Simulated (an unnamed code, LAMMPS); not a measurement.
## Elastic response of glassy 68SiO2-14MgO-11ZnO-7BaO (mol %) (75 atoms)

How stiff is glassy 68SiO2-14MgO-11ZnO-7BaO (mol %) (75 atoms), and how do its levels respond to strain?

Program: the unnamed code. Level of theory: Kohn-Sham DFT, PBE, PAW (set soft_2), plane waves. Results are calculated unless marked as measured.

## 1. The structure

The cell holds 75 atoms: 19 Si, 4 Mg, 3 Zn, 2 Ba and 47 O. Its edges and angles: a = 10.675 Å, b = 10.675 Å, c = 10.675 Å, α = 90.0°, β = 90.0°, γ = 90.0°. 75 atoms (19 Si, 4 Mg, 3 Zn, 2 Ba, 47 O) placed at random at 2.53 g/cm³, melted at 4000 K for 10 ps at fixed volume with the Morse and Coulomb pair potential with partial charges (Pedone, Malavasi, Menziani, Cormack and Segre, J. Phys. Chem. B 110, 11780 (2006)). Quenched from 4000 K to 300 K at 25 K/ps and fixed volume, held 5 ps, then minimised at fixed cell.

Limits known from the start: The quench rate of 25 K/ps is many orders above laboratory rates, so the cell is likely richer in defects and strain than a real sample. The network of bonds at the start is that of the classical potential that made the cell, and needn't be the one that DFT or experiment would give. The Brillouin zone is sampled at Γ only. The levels lack spin–orbit coupling, which is large for the heavy elements here.

## 2. Single point at the start

A single point comes first, to see the forces before anything moves.

input.yaml reads:

```yaml
crystal:
  lattice:
    - [10.6753, 0.0, 0.0]
    - [0.0, 10.6753, 0.0]
    - [0.0, 0.0, 10.6753]
  atoms:
    - { symbol: Si, position: [0.41066, 0.36795, 0.18462] }
    - { symbol: Si, position: [0.22969, 0.74862, 0.89225] }
    - { symbol: Si, position: [0.15258, 0.94038, 0.43604] }
    - { symbol: Si, position: [0.18542, 0.49894, 0.31543] }
    - { symbol: Si, position: [0.8835, 0.23371, 0.93253] }
    - { symbol: Si, position: [0.56366, 0.42016, 0.63586] }
    - { symbol: Si, position: [0.99906, 0.63198, 0.72544] }
    - { symbol: Si, position: [0.89253, 0.83697, 0.54601] }
    - { symbol: Si, position: [0.82322, 0.07881, 0.67882] }
    - { symbol: Si, position: [0.8412, 0.85274, 0.11182] }
    - { symbol: Si, position: [0.542, 0.12113, 0.59587] }
    - { symbol: Si, position: [0.15097, 0.41354, 0.58556] }
    - { symbol: Si, position: [0.53366, 0.11083, 0.28982] }
    - { symbol: Si, position: [0.47441, 0.91994, 0.81386] }
    - { symbol: Si, position: [0.54149, 0.88343, 0.09858] }
    - { symbol: Si, position: [0.83208, 0.12973, 0.2135] }
    - { symbol: Si, position: [0.00128, 0.19065, 0.45613] }
    - { symbol: Si, position: [0.76045, 0.49097, 0.84301] }
    - { symbol: Si, position: [0.57376, 0.55138, 0.36021] }
    - { symbol: Mg, position: [0.356, 0.76518, 0.25864] }
    - { symbol: Mg, position: [0.8874, 0.57962, 0.25945] }
    - { symbol: Mg, position: [0.72746, 0.75587, 0.84351] }
    - { symbol: Mg, position: [0.32821, 0.43778, 0.83981] }
    - { symbol: Zn, position: [0.11558, 0.77117, 0.18758] }
    - { symbol: Zn, position: [0.47856, 0.58953, 0.98859] }
    - { symbol: Zn, position: [0.67064, 0.776, 0.32987] }
    - { symbol: Ba, position: [0.3696, 0.69826, 0.59783] }
    - { symbol: Ba, position: [0.18002, 0.09467, 0.74769] }
    - { symbol: O, position: [0.46033, 0.48642, 0.71583] }
    - { symbol: O, position: [0.41736, 0.41003, 0.04043] }
    - { symbol: O, position: [0.52589, 0.94586, 0.96038] }
    - { symbol: O, position: [0.87949, 0.58707, 0.81094] }
    - { symbol: O, position: [0.50478, 0.69078, 0.36655] }
    - { symbol: O, position: [0.31224, 0.62383, 0.89637] }
    - { symbol: O, position: [0.66236, 0.57956, 0.91674] }
    - { symbol: O, position: [0.81548, 0.36959, 0.90902] }
    - { symbol: O, position: [0.5697, 0.4874, 0.49743] }
    - { symbol: O, position: [0.68315, 0.84038, 0.15049] }
    - { symbol: O, position: [0.45986, 0.22766, 0.2274] }
    - { symbol: O, position: [0.84506, 0.19582, 0.07731] }
    - { symbol: O, position: [0.91757, 0.14792, 0.57895] }
    - { symbol: O, position: [0.23545, 0.34811, 0.687] }
    - { symbol: O, position: [0.03996, 0.49147, 0.29713] }
    - { symbol: O, position: [0.17639, 0.79521, 0.01845] }
    - { symbol: O, position: [0.91536, 0.1829, 0.33046] }
    - { symbol: O, position: [0.71175, 0.58981, 0.31614] }
    - { symbol: O, position: [0.92407, 0.74706, 0.17733] }
    - { symbol: O, position: [0.46507, 0.75625, 0.09714] }
    - { symbol: O, position: [0.69467, 0.44461, 0.71228] }
    - { symbol: O, position: [0.33141, 0.85884, 0.83148] }
    - { symbol: O, position: [0.22695, 0.63333, 0.26421] }
    - { symbol: O, position: [0.0683, 0.51517, 0.66174] }
    - { symbol: O, position: [0.02634, 0.23138, 0.90808] }
    - { symbol: O, position: [0.83019, 0.84419, 0.9668] }
    - { symbol: O, position: [0.06795, 0.31385, 0.50828] }
    - { symbol: O, position: [0.68436, 0.12873, 0.26054] }
    - { symbol: O, position: [0.77448, 0.8335, 0.46072] }
    - { symbol: O, position: [0.20804, 0.88505, 0.30989] }
    - { symbol: O, position: [0.23997, 0.91197, 0.55101] }
    - { symbol: O, position: [0.51328, 0.09826, 0.44352] }
    - { symbol: O, position: [0.50422, 0.46456, 0.26183] }
    - { symbol: O, position: [0.53466, 0.27111, 0.61922] }
    - { symbol: O, position: [0.2738, 0.39614, 0.24613] }
    - { symbol: O, position: [0.11154, 0.71346, 0.79337] }
    - { symbol: O, position: [0.46914, 0.03811, 0.71146] }
    - { symbol: O, position: [0.82805, 0.13902, 0.81692] }
    - { symbol: O, position: [0.11315, 0.08812, 0.43832] }
    - { symbol: O, position: [0.93121, 0.71023, 0.61682] }
    - { symbol: O, position: [0.56841, 0.8178, 0.76432] }
    - { symbol: O, position: [0.0151, 0.87663, 0.46633] }
    - { symbol: O, position: [0.50021, 0.97909, 0.21192] }
    - { symbol: O, position: [0.87074, 0.93568, 0.66374] }
    - { symbol: O, position: [0.68524, 0.08682, 0.62302] }
    - { symbol: O, position: [0.22079, 0.49197, 0.47052] }
    - { symbol: O, position: [0.87069, 0.98538, 0.17887] }
kpoints:
  mp_grid: { grid: [1, 1, 1] }
hamiltonian:
  xc: pbe
scf:
  occupations: { method: fermi_dirac, width: 0.025 }
output:
  forces: true
```

Command:

```console
$ dft run input.yaml --threads 4 --pin off --max-ram 8192MiB --backend cpu --events-out ev --progress --plain --runs-dir out
```

Numbers of over 12 decimals in the logs are rounded to 6 here.

What it wrote:

```text
[...]
Pseudopotentials: kind: paw
Pseudopotential: Si, paw, valence charge 4, recommended cutoff 420 eV (normal), Si.paw
Pseudopotential: Mg, paw, valence charge 10, recommended cutoff 420 eV (normal), Mg.paw
Pseudopotential: Zn, paw, valence charge 12, recommended cutoff 420 eV (normal), Zn.paw
Pseudopotential: Ba, paw, valence charge 10, recommended cutoff 420 eV (normal), Ba.paw
Pseudopotential: O, paw, valence charge 6, recommended cutoff 420 eV (normal), O.paw
[... 5 lines on functional and potentials left out ...]
Crystal: 75 atoms, lattice volume = 1216.579 Å³
Basis set: ecut = 420 eV, 23847 PW (Γ), exchange–correlation on 144×144×144 points (8 copies of the dense FFT grid, shifted against one another)
Bands: 302, of which v1, the nominal top of the filled ones, is band 227 counted from 1 (226 counted from 0)
Symmetry: 1 space group operations
Space group: P1 (ITA 1), of the structure as read, at distance tolerance 1.1e-4 Å
k-points: 1
[... 11 lines on functional and potentials left out ...]
Initial density: superposition of atomic densities (neutral atoms: chi_scale 0, normalization atom), corrected by the library's trained network
Initial wavefunctions: pseudopotential atomic-orbital guess
[...]
SCF iter   1: F=—  HF=-68375.637227 eV  |F-HF|=—  |Δ(HF+E_count)|=         —  Δρ=2.17e-3  dr2=1.07e-1  ethr=1.77e-3  ⟨swp⟩=6.0  Hψ=1402  notcnv=0  defer=58
preconditioner: auto → Resta (q_TF=auto, 2.315 Å⁻¹)  ε∞=3.2  [insulator: Δε(μ)=2.769 eV  Ē_g=14.687 eV  σ=0.025 eV  W_gap=1.00  n_scr=250 (ndim 8)  ℏωp=21.8 eV  f_vac=0.236  D(μ)=0.00/eV (n_scr^D=0)  ε∞_Penn≈3.2]
SCF iter   2: F=—  HF=-68375.621263 eV  |F-HF|=—  |Δ(HF+E_count)|=   1.60e-2  Δρ=1.12e-3  dr2=2.84e-2  ethr=2.36e-5  ⟨swp⟩=2.0  Hψ=572  notcnv=0  defer=71
SCF iter   3: F=—  HF=-68375.617622 eV  |F-HF|=—  |Δ(HF+E_count)|=   3.64e-3  Δρ=6.07e-4  dr2=8.14e-3  ethr=6.27e-6  ⟨swp⟩=2.0  Hψ=416  notcnv=0  defer=32
automatic band count: iteration 3 solves 263 bands in place of 302: the levels show a gap, and the empty bands left out lie too high to hold charge; the band table lists the bands solved (type scf.n_extra_bands for more)
SCF iter   4: F=—  HF=-68375.615794 eV  |F-HF|=—  |Δ(HF+E_count)|=   1.83e-3  Δρ=2.01e-4  dr2=7.90e-4  ethr=1.79e-6  ⟨swp⟩=2.0  Hψ=414  notcnv=0  defer=32
SCF iter   5: F=—  HF=-68375.615718 eV  |F-HF|=—  |Δ(HF+E_count)|=   7.57e-5  Δρ=1.48e-4  dr2=2.17e-4  ethr=1.74e-7  ⟨swp⟩=2.0  Hψ=457  notcnv=0  defer=32
[...]
SCF iter   9: F=—  HF=-68375.616306 eV  |F-HF|=—  |Δ(HF+E_count)|=   7.61e-8  Δρ=3.13e-6  dr2=1.37e-7  ethr=2.74e-10  ⟨swp⟩=2.0  Hψ=405  notcnv=0  defer=32
SCF iter  10: F=-68375.616306 eV  HF=-68375.616306 eV  |F-HF|=2.49e-8  |Δ(HF+E_count)|=   3.00e-8  Δρ=2.05e-6  dr2=4.49e-8  ethr=2.20e-11  ⟨swp⟩=4.0  Hψ=929  notcnv=0
SCF 1 converged in 10 iterations: F = -68375.616306 eV  dr2 = 4.49e-8
[...]
SCF converged after 10 iterations
Free energy (F): -68375.616306 eV
Harris-Foulkes:  -68375.616306 eV  (|F-HF|=2.49e-8)
Internal energy: -68375.616306 eV  (E = F + TS)
E sigma→0 (E₀):  -68375.616306 eV
Fermi energy:    4.254125 eV
--- Per-component energies (eV) ---
[...]
Σ components = -68375.616306   (vs F -68375.616306, Δ=0.00e0)
--- Forces (eV/Å), atoms counted from 1 ---
  atom   1  Si     0.10681904     0.82696419     1.57608020
  atom   2  Si    -0.25352759     0.03504617    -0.32272109
  atom   3  Si    -1.63064007    -0.28784365     1.15636022
  atom   4  Si     0.08542685     0.06695404     0.63323240
[...]
atom  75  O      0.73945701     0.39110032     0.65878107
  max |Σ_I F_I| component: 5.90e-5 eV/Å
```

It took 7.7 s on 4 threads of AMD EPYC 7B13 (Zen 3), shared host; peak memory 1.5 GiB.

The r.m.s. force at the start is 0.81 eV/Å.

## 3. Cell and atoms relaxed

Cell and atoms are freed together, to release stress as well as forces.

input.yaml reads:

```yaml
crystal:
  lattice:
    - [10.6753, 0.0, 0.0]
    - [0.0, 10.6753, 0.0]
    - [0.0, 0.0, 10.6753]
  atoms:
    [... the 75 atom lines of step 2 ...]
kpoints:
  mp_grid: { grid: [1, 1, 1] }
hamiltonian:
  xc: pbe
scf:
  occupations: { method: fermi_dirac, width: 0.025 }
output:
  forces: true
relax:
  f_tol: 0.05
  max_steps: 150
  cell: {}
```

What it wrote:

```text
[...]
Crystal: 75 atoms, lattice volume = 1216.579 Å³
Basis set: ecut = 420 eV, 23847 PW (Γ), exchange–correlation on 144×144×144 points (8 copies of the dense FFT grid, shifted against one another)
Bands: 302, of which v1, the nominal top of the filled ones, is band 227 counted from 1 (226 counted from 0)
Symmetry: 1 space group operations
[...]
k-points: 1
[...]
SCF iter   1: F=—  HF=-68375.637227 eV  |F-HF|=—  |Δ(HF+E_count)|=         —  Δρ=2.17e-3  dr2=1.07e-1  ethr=1.77e-3  ⟨swp⟩=6.0  Hψ=1402  notcnv=0  defer=58
[...]
SCF iter  10: F=-68375.616306 eV  HF=-68375.616306 eV  |F-HF|=2.55e-8  |Δ(HF+E_count)|=   3.00e-8  Δρ=2.07e-6  dr2=4.55e-8  ethr=2.20e-11  ⟨swp⟩=4.0  Hψ=968  notcnv=0
SCF 1 converged in 10 iterations: F = -68375.616306 eV  dr2 = 4.55e-8
[...]
relax step   1: F+E_penalty+E_count = -68375.61630613 eV  Δ(F+E_penalty+E_count) = +0.000e0 eV  max|allowed force component| = 2.510e0 eV/Å  Δτ_max = 0.0000 Å  P = -0.983 GPa  Ω = 1216.579 Å³  (10 SCF iters, dr2 threshold 1.00e-7 eV, accepted)
[... from here on, the SCF cycles and remarks between the steps are left out ...]
relax step   2: F+E_penalty+E_count = -68378.01413344 eV  Δ(F+E_penalty+E_count) = -2.398e0 eV  max|allowed force component| = 1.391e0 eV/Å  Δτ_max = 0.1949 Å  P = -0.245 GPa  Ω = 1187.185 Å³  energy of the carried Pulay correction = +8.327e-2 eV  (8 SCF iters, dr2 threshold 7.50e-6 eV, accepted)
relax step   3: F+E_penalty+E_count = -68379.45410863 eV  Δ(F+E_penalty+E_count) = -1.440e0 eV  max|allowed force component| = 7.921e-1 eV/Å  Δτ_max = 0.1994 Å  P = +0.610 GPa  Ω = 1149.152 Å³  energy of the carried Pulay correction = +1.941e-1 eV  (8 SCF iters, dr2 threshold 7.50e-6 eV, accepted)
relax step   4: F+E_penalty+E_count = -68379.98669635 eV  Δ(F+E_penalty+E_count) = -5.326e-1 eV  max|allowed force component| = 8.870e-1 eV/Å  Δτ_max = 0.2000 Å  P = +0.002 GPa  Ω = 1127.200 Å³  energy of the carried Pulay correction = +2.597e-1 eV  (8 SCF iters, dr2 threshold 7.50e-6 eV, accepted)
relax step   5: F+E_penalty+E_count = -68380.18057095 eV  Δ(F+E_penalty+E_count) = -1.939e-1 eV  max|allowed force component| = 3.815e-1 eV/Å  Δτ_max = 0.1792 Å  P = +0.010 GPa  Ω = 1132.211 Å³  energy of the carried Pulay correction = +2.446e-1 eV  (7 SCF iters, dr2 threshold 7.50e-6 eV, accepted)
relax step   6: F+E_penalty+E_count = -68380.29813621 eV  Δ(F+E_penalty+E_count) = -1.176e-1 eV  max|allowed force component| = 2.953e-1 eV/Å  Δτ_max = 0.0744 Å  P = +0.099 GPa  Ω = 1128.355 Å³  energy of the carried Pulay correction = +2.562e-1 eV  (7 SCF iters, dr2 threshold 7.50e-6 eV, accepted)
relax step   7: F+E_penalty+E_count = -68380.38882368 eV  Δ(F+E_penalty+E_count) = -9.069e-2 eV  max|allowed force component| = 3.006e-1 eV/Å  Δτ_max = 0.0766 Å  P = -0.105 GPa  Ω = 1123.946 Å³  energy of the carried Pulay correction = +2.695e-1 eV  (7 SCF iters, dr2 threshold 5.45e-6 eV, accepted)
relax step   8: F+E_penalty+E_count = -68380.45967174 eV  Δ(F+E_penalty+E_count) = -7.085e-2 eV  max|allowed force component| = 3.442e-1 eV/Å  Δτ_max = 0.2000 Å  P = +0.025 GPa  Ω = 1119.058 Å³  energy of the carried Pulay correction = +2.843e-1 eV  (7 SCF iters, dr2 threshold 5.65e-6 eV, accepted)
relax step   9: F+E_penalty+E_count = -68380.53662922 eV  Δ(F+E_penalty+E_count) = -7.696e-2 eV  max|allowed force component| = 2.556e-1 eV/Å  Δτ_max = 0.1598 Å  P = +0.027 GPa  Ω = 1117.897 Å³  energy of the carried Pulay correction = +2.879e-1 eV  (7 SCF iters, dr2 threshold 7.41e-6 eV, accepted)
relax step  10: F+E_penalty+E_count = -68380.64963396 eV  Δ(F+E_penalty+E_count) = -1.130e-1 eV  max|allowed force component| = 3.128e-1 eV/Å  Δτ_max = 0.2000 Å  P = -0.140 GPa  Ω = 1117.702 Å³  energy of the carried Pulay correction = +2.885e-1 eV  (7 SCF iters, dr2 threshold 4.08e-6 eV, accepted)
relax step  11: F+E_penalty+E_count = -68380.64240294 eV  Δ(F+E_penalty+E_count) = +7.231e-3 eV  max|allowed force component| = 1.001e0 eV/Å  Δτ_max = 0.1762 Å  P = -0.306 GPa  Ω = 1115.477 Å³  energy of the carried Pulay correction = +2.952e-1 eV  (7 SCF iters, dr2 threshold 6.12e-6 eV, rejected (line search))
relax step  12: F+E_penalty+E_count = -68380.73188036 eV  Δ(F+E_penalty+E_count) = -8.225e-2 eV  max|allowed force component| = 1.707e-1 eV/Å  Δτ_max = 0.0881 Å  P = -0.063 GPa  Ω = 1116.328 Å³  energy of the carried Pulay correction = +2.926e-1 eV  (11 SCF iters, accepted)
relax step  13: F+E_penalty+E_count = -68380.79018610 eV  Δ(F+E_penalty+E_count) = -5.831e-2 eV  max|allowed force component| = 1.137e-1 eV/Å  Δτ_max = 0.1000 Å  P = -0.055 GPa  Ω = 1113.997 Å³  energy of the carried Pulay correction = +2.997e-1 eV  (7 SCF iters, dr2 threshold 1.82e-6 eV, accepted)
relax step  14: F+E_penalty+E_count = -68380.81530796 eV  Δ(F+E_penalty+E_count) = -2.512e-2 eV  max|allowed force component| = 2.427e-1 eV/Å  Δτ_max = 0.1500 Å  P = -0.109 GPa  Ω = 1110.660 Å³  energy of the carried Pulay correction = +3.099e-1 eV  (8 SCF iters, dr2 threshold 8.09e-7 eV, accepted)
[...]
relax step  18: F+E_penalty+E_count = -68380.86933068 eV  Δ(F+E_penalty+E_count) = -1.092e-2 eV  max|allowed force component| = 1.424e-1 eV/Å  Δτ_max = 0.1000 Å  P = -0.063 GPa  Ω = 1107.790 Å³  energy of the carried Pulay correction = +3.187e-1 eV  (7 SCF iters, dr2 threshold 1.22e-6 eV, accepted)
relax step  19: F+E_penalty+E_count = -68380.87706101 eV  Δ(F+E_penalty+E_count) = -7.730e-3 eV  max|allowed force component| = 7.381e-2 eV/Å  Δτ_max = 0.0125 Å  P = -0.039 GPa  Ω = 1106.846 Å³  energy of the carried Pulay correction = +3.216e-1 eV  (6 SCF iters, dr2 threshold 1.27e-6 eV, accepted)
relax step  20: F+E_penalty+E_count = -68380.88136975 eV  Δ(F+E_penalty+E_count) = -4.309e-3 eV  max|allowed force component| = 5.085e-2 eV/Å  Δτ_max = 0.0274 Å  P = -0.037 GPa  Ω = 1106.438 Å³  energy of the carried Pulay correction = +3.229e-1 eV  (7 SCF iters, dr2 threshold 3.41e-7 eV, accepted)
relax step  21: F+E_penalty+E_count = -68380.88732156 eV  Δ(F+E_penalty+E_count) = -5.952e-3 eV  max|allowed force component| = 6.846e-2 eV/Å  Δτ_max = 0.0650 Å  P = -0.027 GPa  Ω = 1105.691 Å³  energy of the carried Pulay correction = +3.252e-1 eV  (8 SCF iters, dr2 threshold 1.62e-7 eV, accepted)
relax step  22: F+E_penalty+E_count = -68380.88986642 eV  Δ(F+E_penalty+E_count) = -2.545e-3 eV  max|allowed force component| = 1.050e-1 eV/Å  Δτ_max = 0.0578 Å  P = -0.011 GPa  Ω = 1105.180 Å³  energy of the carried Pulay correction = +3.267e-1 eV  (8 SCF iters, dr2 threshold 2.93e-7 eV, accepted)
relax step  23: F+E_penalty+E_count = -68380.89229373 eV  Δ(F+E_penalty+E_count) = -2.427e-3 eV  max|allowed force component| = 4.835e-2 eV/Å  Δτ_max = 0.0200 Å  P = +0.042 GPa  Ω = 1105.470 Å³  energy of the carried Pulay correction = +3.259e-1 eV  (6 SCF iters, dr2 threshold 6.89e-7 eV, accepted)
relax step  24: F+E_penalty+E_count = -68380.89291255 eV  Δ(F+E_penalty+E_count) = -6.188e-4 eV  max|allowed force component| = 2.751e-2 eV/Å  Δτ_max = 0.0131 Å  P = +0.031 GPa  Ω = 1105.811 Å³  energy of the carried Pulay correction = +3.248e-1 eV  (8 SCF iters, dr2 threshold 9.86e-9 eV, accepted)
relax step  25: F+E_penalty+E_count = -68380.89250742 eV  Δ(F+E_penalty+E_count) = +4.051e-4 eV  max|allowed force component| = 2.570e-2 eV/Å  Δτ_max = 0.0152 Å  P = -0.006 GPa  Ω = 1106.342 Å³  energy of the carried Pulay correction = +3.232e-1 eV  (9 SCF iters, dr2 threshold 6.91e-9 eV, accepted)
relax step  26: F+E_penalty+E_count = -68380.72848414 eV  Δ(F+E_penalty+E_count) = +1.640e-1 eV  max|allowed force component| = 2.501e-2 eV/Å  Δτ_max = 0.0000 Å  P = -0.313 GPa  Ω = 1106.342 Å³  stress off target by 4.25e-1 GPa  SCF on the basis re-selected at this cell (its energy is not comparable with the rows above)  (8 SCF iters)
relax step  27: F+E_penalty+E_count = -68380.74975175 eV  Δ(F+E_penalty+E_count) = -2.127e-2 eV  max|allowed force component| = 4.882e-2 eV/Å  Δτ_max = 0.0237 Å  P = +0.056 GPa  Ω = 1101.295 Å³  energy of the carried Pulay correction = +1.556e-2 eV  (8 SCF iters, dr2 threshold 4.51e-7 eV, accepted)
relax step  28: F+E_penalty+E_count = -68380.75145355 eV  Δ(F+E_penalty+E_count) = -1.702e-3 eV  max|allowed force component| = 1.330e-1 eV/Å  Δτ_max = 0.1001 Å  P = -0.052 GPa  Ω = 1098.394 Å³  energy of the carried Pulay correction = +2.446e-2 eV  (11 SCF iters, dr2 threshold 1.89e-8 eV, rejected (line search))
relax step  29: F+E_penalty+E_count = -68380.75760392 eV  Δ(F+E_penalty+E_count) = -7.852e-3 eV  max|allowed force component| = 3.680e-2 eV/Å  Δτ_max = 0.0479 Å  P = +0.004 GPa  Ω = 1099.766 Å³  energy of the carried Pulay correction = +2.026e-2 eV  (11 SCF iters, accepted)
relax step  30: F+E_penalty+E_count = -68380.73697474 eV  Δ(F+E_penalty+E_count) = +2.063e-2 eV  max|allowed force component| = 3.662e-2 eV/Å  Δτ_max = 0.0000 Å  P = -0.019 GPa  Ω = 1099.766 Å³  stress off target by 2.89e-2 GPa  SCF on the basis re-selected at this cell (its energy is not comparable with the rows above)  (5 SCF iters)
[...]
SCF converged after 5 iterations
Free energy (F): -68380.736975 eV
[...]
Internal energy: -68380.736975 eV  (E = F + TS)
E sigma→0 (E₀):  -68380.736975 eV
Fermi energy:    5.004236 eV
[...]
--- Forces (eV/Å), atoms counted from 1 ---
  atom   1  Si     0.00294641    -0.00530201    -0.02263128
  atom   2  Si    -0.00090643     0.03662077     0.00084653
  atom   3  Si     0.00210895    -0.00138852     0.00347859
  atom   4  Si     0.01314358    -0.00317111    -0.00547023
  atom   5  Si    -0.00108583    -0.00377504     0.00036281
  atom   6  Si     0.00284067    -0.00634088    -0.00876101
  atom   7  Si    -0.00462268    -0.00961347    -0.00135764
  atom   8  Si     0.00797314     0.00379319    -0.00789505
  atom   9  Si    -0.00164504     0.00808765    -0.00497761
  atom  10  Si    -0.00972623     0.00789813    -0.00004914
  atom  11  Si    -0.01153566     0.00398955    -0.00115817
  atom  12  Si    -0.00445754    -0.00658265    -0.01194249
  atom  13  Si    -0.00459484     0.00644182    -0.01276252
  atom  14  Si     0.00667232     0.00558020     0.00371124
[...]
atom  74  O     -0.00593389    -0.00259952    -0.00165461
  atom  75  O      0.00397783    -0.00829013    -0.00685763
  max |Σ_I F_I| component: 1.29e-5 eV/Å
--- Stress (GPa, compression-positive) ---
       -0.008022      -0.005154       0.002464
       -0.005154      -0.022526      -0.004897
        0.002465      -0.004899      -0.024985
  P = ⅓ Tr σ = -0.0185 GPa (-0.185 kbar)
--- Relaxed structure (28 steps of the walk, 25 accepted, 2 SCFs on fresh bases) ---
  F+E_penalty+E_count = -68380.73697474 eV   max|allowed force component| = 3.662e-2 eV/Å   (the final SCF, on the basis selected at the relaxed cell)
  cell:  # Å, volume = 1099.7663 Å³
    - [10.527511, 0.177245, -0.129545]
    - [0.177245, 10.548001, -0.078404]
    - [-0.129545, -0.078404, 9.908809]
  atoms:
    - { symbol: Si, position: [0.407545, 0.365746, 0.149647] }
    - { symbol: Si, position: [0.247467, 0.747798, 0.917775] }
    - { symbol: Si, position: [0.140598, 0.958265, 0.448895] }
    - { symbol: Si, position: [0.186065, 0.501889, 0.309354] }
[...]
- { symbol: O, position: [0.884323, 0.998216, 0.171792] }
```

Elapsed: 4.2 min, on 4 threads; peak memory 1.5 GiB.

The relaxation converged after 28 steps, with a largest force component of 0.037 eV/Å.

(Part 1 of 4 ends here.)

[Logs are printed without paths, hosts, clocks, repeated set-up lines and the standing remarks that a program may print on its own settings, such as how far it seeks lower states.]

[Hosts, paths, dates, database ids (printed as entryN), source tags and the programs' standing remarks are cut or masked in the printed files.]
